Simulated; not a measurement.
**G0W0 on several functionals: WO3 (P4/ncc)**

One-shot GW is not self-consistent; how far does the start matter for WO3 (P4/ncc)?

Method: G0W0 on several functionals, plane waves, PAW.

## (1) The starting structure

Symmetry: P4/ncc, No. 130, tetragonal system. The conventional cell has a = 5.288 Å, b = 5.288 Å, c = 7.863 Å, α = 90.00°, β = 90.00°, γ = 90.00°. Nearest to W lie 6 O at 1.76 to 2.18 Å. O has 2 W at 1.90 Å nearest. Nearest to O lie 2 W at 1.76 to 2.18 Å. Farther neighbours and most contacts between anions are not listed.

Geometry: measured cell, ions relaxed with PBEsol. The runs that relaxed it are not among those shown. Spin-orbit coupling is left out unless a step names it. The default PAW set here is soft_2. Its files were made with PBE.

## (2) G0W0 on LDA

Now the one-shot GW correction: screening in the RPA, then the self-energy of the levels asked for.

This step: G0W0 on LDA, plane waves, PAW.

The input, input.yaml:

```yaml
crystal:
  lattice:
    - [5.2885, 0.0, 0.0]
    - [0.0, 5.2885, 0.0]
    - [0.0, 0.0, 7.8626]
  atoms:
    - { symbol: W, position: [0.5, 0.0, 0.282010895] }
    - { symbol: W, position: [0.0, 0.5, 0.217989105] }
    - { symbol: W, position: [0.0, 0.5, 0.717989105] }
    - { symbol: W, position: [0.5, 0.0, 0.782010895] }
    - { symbol: O, position: [0.2211397811, 0.7788602189, 0.25] }
    - { symbol: O, position: [0.7211397811, 0.7211397811, 0.25] }
    - { symbol: O, position: [0.7788602189, 0.2211397811, 0.25] }
    - { symbol: O, position: [0.2788602189, 0.2788602189, 0.25] }
    - { symbol: O, position: [0.2788602189, 0.7211397811, 0.75] }
    - { symbol: O, position: [0.7788602189, 0.7788602189, 0.75] }
    - { symbol: O, position: [0.7211397811, 0.2788602189, 0.75] }
    - { symbol: O, position: [0.2211397811, 0.2211397811, 0.75] }
    - { symbol: O, position: [0.5, 0.0, 0.0052932372] }
    - { symbol: O, position: [0.0, 0.5, 0.4947067628] }
    - { symbol: O, position: [0.0, 0.5, 0.9947067628] }
    - { symbol: O, position: [0.5, 0.0, 0.5052932372] }
kpoints:
  mp_grid: { grid: [4, 4, 2] }
hamiltonian:
  xc: lda
scf:
  occupations: { method: fixed }
gw:
  n_empty_bands: 1010
  ecut_chi: 160.0
  qp_bands: [v4, c4]
  qp_kpoints: band_edges
  screening: { model: contour_deformation }
```

Started as:

```
dft run input.yaml --threads 3 --pin off --max-ram 92160MiB --backend cuda --events-out ev --progress --plain --runs-dir out --devices 1 --max-vram 13GiB  # rebuilt from the run's record
```

Numbers of over 12 decimals in the logs are rounded to 6 here.

Log:

```text
GPUs: using 1 of 1 available (devices: 1).
Engine: dft, x86_64-unknown-linux-gnu
Pseudopotentials: kind: paw
Pseudopotential: W, paw, valence charge 14, recommended cutoff 420 eV (normal), W.paw
Pseudopotential: O, paw, valence charge 6, recommended cutoff 420 eV (normal), O.paw
Functional definition: SPW92
  exchange = slater_x
  correlation = pw_c
device memory: the entry about to start is reckoned to put 4.3 GiB on a device that reports 41.4 GiB free (of which the cap on the GPU budget leaves the run 13.0 GiB)
GPU FFT provider: cuFFT
GPU libraries: cuBLAS 13.8.2, cuFFT 12.4.0, cuSOLVER 12.3.4
Crystal: 16 atoms, lattice volume = 219.903 Å³
Basis set: ecut = 420 eV, 4291 PW (Γ)
Bands: 80, of which v1, the nominal top of the filled ones, is band 64 counted from 1 (63 counted from 0)
Symmetry: 16 space group operations
Space group: P4/ncc (ITA 130), of the structure as read, at distance tolerance 6.0e-5 Å
k-points: 12 of 32
Non-local potential: W, projectors of the file, l = 0: 3, l = 1: 2, l = 2: 2, l = 3: 1
Non-local potential: O, projectors of the file, l = 0: 2, l = 1: 2, l = 2: 1
PAW form: soft (Blöchl's): semilocal exchange-correlation on the pseudo side does not see the compensation charge
PAW frozen core: W, regenerated for the run's functional, and the local potential with it (the file was generated under x = pbe(κ = 0.804, μ = 0.219515), c = pbe(β = 0.066725))
PAW frozen core: O, regenerated for the run's functional, and the local potential with it (the file was generated under x = pbe(κ = 0.804, μ = 0.219515), c = pbe(β = 0.066725))
PAW one-centre angular grid: W, 590 points (default); XC on 64 Gauss nodes
PAW one-centre angular grid: O, 110 points (default); XC on 64 Gauss nodes
Initial density: superposition of atomic densities (neutral atoms: chi_scale 0, normalization atom), corrected by the library's trained network
Initial wavefunctions: pseudopotential atomic-orbital guess
GPU buffer pool allocated for 69984 grid points (all kernels)
GPU transforms: local potential and band sums: pruned to the plane-wave sphere, on 36×36×54
Functional: x = slater, c = lda
SCF iter   1: F=—  HF=-47187.021448 eV  |F-HF|=—  |Δ(HF+E_count)|=         —  Δρ=1.97e-2  dr2=8.37e-1  ethr=1.77e-3  ⟨swp⟩=4.8  Hψ=3304  notcnv=0  defer=156
preconditioner: auto → Resta (q_TF=auto, 2.493 Å⁻¹)  ε∞=5.9  [insulator: Δε(μ)=0.489 eV  Ē_g=11.136 eV  n_scr=50 (ndim 8)  ℏωp=24.5 eV  f_vac=0.187  ε∞_Penn≈5.9]
SCF iter   2: F=—  HF=-47186.865552 eV  |F-HF|=—  |Δ(HF+E_count)|=   1.56e-1  Δρ=7.67e-3  dr2=9.99e-2  ethr=6.54e-4  ⟨swp⟩=2.0  Hψ=1573  notcnv=0  defer=157
SCF iter   3: F=—  HF=-47186.845036 eV  |F-HF|=—  |Δ(HF+E_count)|=   2.05e-2  Δρ=2.32e-3  dr2=7.59e-3  ethr=7.80e-5  ⟨swp⟩=2.0  Hψ=1308  notcnv=0  defer=162
SCF iter   4: F=—  HF=-47186.843378 eV  |F-HF|=—  |Δ(HF+E_count)|=   1.66e-3  Δρ=1.10e-3  dr2=2.48e-3  ethr=5.93e-6  ⟨swp⟩=2.2  Hψ=1437  notcnv=0  defer=164
SCF iter   5: F=—  HF=-47186.842933 eV  |F-HF|=—  |Δ(HF+E_count)|=   4.45e-4  Δρ=2.39e-4  dr2=1.55e-4  ethr=1.94e-6  ⟨swp⟩=2.0  Hψ=1326  notcnv=0  defer=153
SCF iter   6: F=—  HF=-47186.842987 eV  |F-HF|=—  |Δ(HF+E_count)|=   5.43e-5  Δρ=9.16e-5  dr2=3.34e-5  ethr=1.21e-7  ⟨swp⟩=2.5  Hψ=1566  notcnv=0  defer=121
SCF iter   7: F=—  HF=-47186.842993 eV  |F-HF|=—  |Δ(HF+E_count)|=   5.37e-6  Δρ=3.15e-5  dr2=3.44e-6  ethr=2.61e-8  ⟨swp⟩=2.0  Hψ=1032  notcnv=0  defer=121
SCF iter   8: F=-47186.842996 eV  HF=-47186.842995 eV  |F-HF|=1.03e-7  |Δ(HF+E_count)|=   2.58e-6  Δρ=6.14e-6  dr2=9.34e-8  ethr=7.81e-11  ⟨swp⟩=10.2  Hψ=4059  notcnv=0
SCF 1 converged in 8 iterations: F = -47186.842996 eV  dr2 = 9.34e-8
  greatest PAW one-centre occupation: 1.000 electrons in one spin orbital (limit 2), on the W atom at site 2 (counted from 0), in its partial waves of l = 0
device memory: the entry about to start is reckoned to put 5.3 GiB (of the 5.4 GiB reckoned in all, the device holds 0.1 GiB already) on a device that reports 38.4 GiB free (of which the cap on the GPU budget leaves the run 12.9 GiB)
NSCF: frozen V_eff on 12 k-points
the band table was solved once the SCF had ended and its energy, with any forces and stress, was formed, with the checks that follow a solve (3607 applications of the Hamiltonian). They found nothing against the state; the energy, forces and stress were not computed again (output.eigenvalues in the input reference)
device memory: the entry about to start is reckoned to put 9.1 GiB on a device that reports 38.4 GiB free (of which the cap on the GPU budget leaves the run 13.0 GiB)
NSCF: frozen V_eff on 12 k-points
G₀W₀ screening: q 1/12
[... further progress lines ...]
SCF converged after 8 iterations
Free energy (F): -47186.842996 eV
Harris-Foulkes:  -47186.842995 eV  (|F-HF|=1.03e-7)
Internal energy: -47186.842996 eV  (E = F + TS)
E sigma→0 (E₀):  -47186.842996 eV
Fermi energy:    5.673233 eV
--- Per-component energies (eV) ---
  E_band       = -1430.964175
  E_kinetic    = 3864.780418
  E_local      = -10797.459101  (includes V_loc(G=0)·N_el)
  E_nonlocal   = 612.492743
  E_hartree    = 3948.479456
  E_xc         = -1913.094638
  E_vxc        = -2051.846903  (∫ρ·V_xc dr)
  E_paw        = -34999.673457  (= ΣΔE_a)
  E_vpaw       = -955.916804  (= ΣTr[D̂ρ^β])
  E_aug_tail   = 0.030032  (compensation charges beyond the density's cutoff)
  E_ewald      = -7904.694119
  E_core_change = 2.295670  (= ΣΔE_core)
  E_smearing   = -0.000000  (= −TS)
  E_closure    = -0.000000  (closes the sum)
  Σ components = -47186.842996   (vs F -47186.842996, Δ=0.00e0)
--- Band table (eV; the first three rows and the last of 12) ---
  k-point 0: bands = [... 60 lower, 5.5561, 5.5561, 5.6722, 5.6727, 6.4630, 6.4699, 7.3436, 7.3436, ... 12 higher]
  k-point 1: bands = [... 60 lower, 4.9592, 4.9592, 5.6732, 5.6732, 6.4666, 6.4666, 8.5680, 8.5680, ... 12 higher]
  k-point 2: bands = [... 60 lower, 5.4198, 5.4860, 5.4914, 5.5053, 7.5994, 7.6407, 7.8550, 8.0274, ... 12 higher]
  k-point 11: bands = [... 60 lower, 4.9356, 4.9356, 4.9356, 4.9356, 8.6437, 8.6437, 8.6437, 8.6437, ... 12 higher]
--- G₀W₀: contour deformation, 8 samples at zero and on the imaginary axis and 1 off it, 32 q-points, 1010 empty bands' worth ---
  eigenvalues of the whole cell's RPA ε∞ on this k-mesh (on a slab, of 1 + 4πα/V) = 5.0397, 9.4310, 9.4310; static W/v taken at q = 0 is 0.134702
  bands read: the sum over 1074 bands ends inside a degenerate multiplet in 2 slots, whose members it reads at an even weight; the widest, k=5: bands 1073 to 1076 (counted from 1) at 2/4 each
  gw.qp_kpoints: band_edges: 11 of 12 stored k-points solved, in 1 pass; an edge of the gap read off the rows below is read off those points alone
    valence top: of the k-points left out ik 9 came nearest to being solved in a further pass, in band 64 (counted from 1, as in the quasiparticle table): it holds the edge there only if its correction is more favourable than any solved in that band by at least 0.740 eV; those differ by 0.094 eV
    conduction bottom: of the k-points left out ik 9 came nearest to being solved in a further pass, in band 66 (counted from 1, as in the quasiparticle table): it holds the edge there only if its correction is more favourable than any solved in that band by at least 2.428 eV; those differ by 0.154 eV
  `?` marks the rows in doubt; gw_qp.tsv's column doubts and the gw_qp event give each row's grounds
    ik  band        ε_KS         Σx   Σc(E_QP)       V_xc       Z   E_QP_lin       E_QP  E_QP is
     0    61      5.5561   -26.0537     4.3896   -21.4278  0.6956     5.3182     5.3198  root
     0    62      5.5561   -26.0537     4.3896   -21.4278  0.6956     5.3182     5.3198  root
     0    63      5.6722   -26.1351     4.5584   -21.3846  0.6913     5.4791     5.4801  root
     0    64      5.6727   -26.1527     4.5617   -21.3995  0.6910     5.4801     5.4811  root
     0    65      6.4630   -15.5949    -4.2439   -20.6099  0.7699     7.2532     7.2341  root
     0    66      6.4699   -15.5384    -4.2660   -20.5764  0.7701     7.2613     7.2420  root
     0    67      7.3436   -15.7668    -4.0361   -20.6750  0.7587     8.2343     8.2157  root
     0    68      7.3436   -15.7668    -4.0361   -20.6750  0.7587     8.2343     8.2157  root
     1    61      4.9592   -25.5175     4.5181   -20.7321  0.6878     4.6894     4.6918  root
     1    62      4.9592   -25.5175     4.5181   -20.7321  0.6878     4.6894     4.6918  root
     1    63      5.6732   -26.1508     4.5642   -21.3949  0.6911     5.4805     5.4815  root
     1    64      5.6732   -26.1508     4.5642   -21.3949  0.6911     5.4805     5.4815  root
     1    65      6.4666   -15.5676    -4.2555   -20.5947  0.7700     7.2574     7.2383  root
     1    66      6.4666   -15.5676    -4.2555   -20.5947  0.7700     7.2574     7.2383  root
     1    67      8.5680   -16.6129    -4.2814   -21.8060  0.7389     9.5044     9.4797  root
     1    68      8.5680   -16.6129    -4.2814   -21.8060  0.7389     9.5044     9.4797  root
     2    61      5.4198   -26.0190     4.4877   -21.2779  0.6935     5.1645     5.1664  root
     2    62      5.4860   -25.9904     4.5641   -21.2243  0.6897     5.2827     5.2839  root
     2    63      5.4914   -26.0161     4.5450   -21.2663  0.6902     5.2854     5.2866  root
     2    64      5.5053   -26.1047     4.4553   -21.4043  0.6945     5.2585     5.2602  root
     2    65      7.5994   -16.5351    -3.9864   -21.2942  0.7476     8.3929     8.3721  root
     2    66      7.6407   -16.5659    -3.9947   -21.3269  0.7466     8.4269     8.4070  root
     2    67      7.8550   -16.1080    -4.0949   -21.0790  0.7514     8.7513     8.7311  root
     2    68      8.0274   -16.3247    -4.0375   -21.2242  0.7464     8.9096     8.8894  root
[...]
6    66      8.4072   -17.0094    -4.1689   -21.9742  0.7304     9.2262     9.2031  root ?
     6    67      8.4336   -17.0726    -4.1696   -22.0362  0.7295     9.2516     9.2276  root ?
[...]
11    61      4.9356   -25.6159     4.5811   -20.7493  0.6885     4.6472     4.6500  root
    11    62      4.9356   -25.6159     4.5811   -20.7493  0.6885     4.6472     4.6500  root
    11    63      4.9356   -25.6159     4.5811   -20.7493  0.6885     4.6472     4.6500  root
    11    64      4.9356   -25.6159     4.5811   -20.7493  0.6885     4.6472     4.6500  root
    11    65      8.6437   -16.6395    -4.3412   -21.9011  0.7371     9.5895     9.5641  root
    11    66      8.6437   -16.6395    -4.3412   -21.9011  0.7371     9.5895     9.5641  root
    11    67      8.6437   -16.6395    -4.3412   -21.9011  0.7371     9.5895     9.5641  root
    11    68      8.6437   -16.6395    -4.3412   -21.9011  0.7371     9.5895     9.5641  root
```

It took 1.7 min on 1 × NVIDIA H100 80GB HBM3 (shared by 6 runs) with 3 threads of AMD EPYC 7R13 (Zen 3), shared host; peak memory 4.3 GiB; 3 min of CPU time.

Numbers from this step:

* bands summed: 1074
* RPA ε∞ on this mesh (eigenvalues): 5.040, 9.431, 9.431
* plane waves in the screening matrix: 1025
* q-points in the mesh: 32
* G0W0 gap on the mesh: 1.753 eV
* k of the valence top: 0, 0, -0.5
* k of the conduction bottom: 0, 0, 0
* starting gap on the mesh: 0.7898 eV
* Z at the valence top: 0.6911
* Z at the conduction bottom: 0.7699
* least direct G0W0 gap on the computed points: 1.753 eV

The gap on the mesh goes from 0.79 eV to 1.75 eV, a correction of +0.96 eV. Between the two edge states, bare exchange in place of the xc potential would open the gap by 9.77 eV, and correlation takes back 8.81 eV.

(Part 1 of 2 ends here.)

[Paths, hosts, dates, memory and timing lines, banners, echoed tables and standing remarks are left out of the program output.]

[Logs are printed without paths, hosts, clocks, repeated set-up lines and the standing remarks that a program may print on its own settings, such as how far it seeks lower states.]

[Runs of the session that timed out or met a known fault of the program may be left out.]

[Cells called generated may have been cut or substituted from an entry of the Crystallography Open Database or the Materials Project.]

[Hosts, paths, dates, database ids (printed as entryN), source tags and the programs' standing remarks are cut or masked in the printed files.]
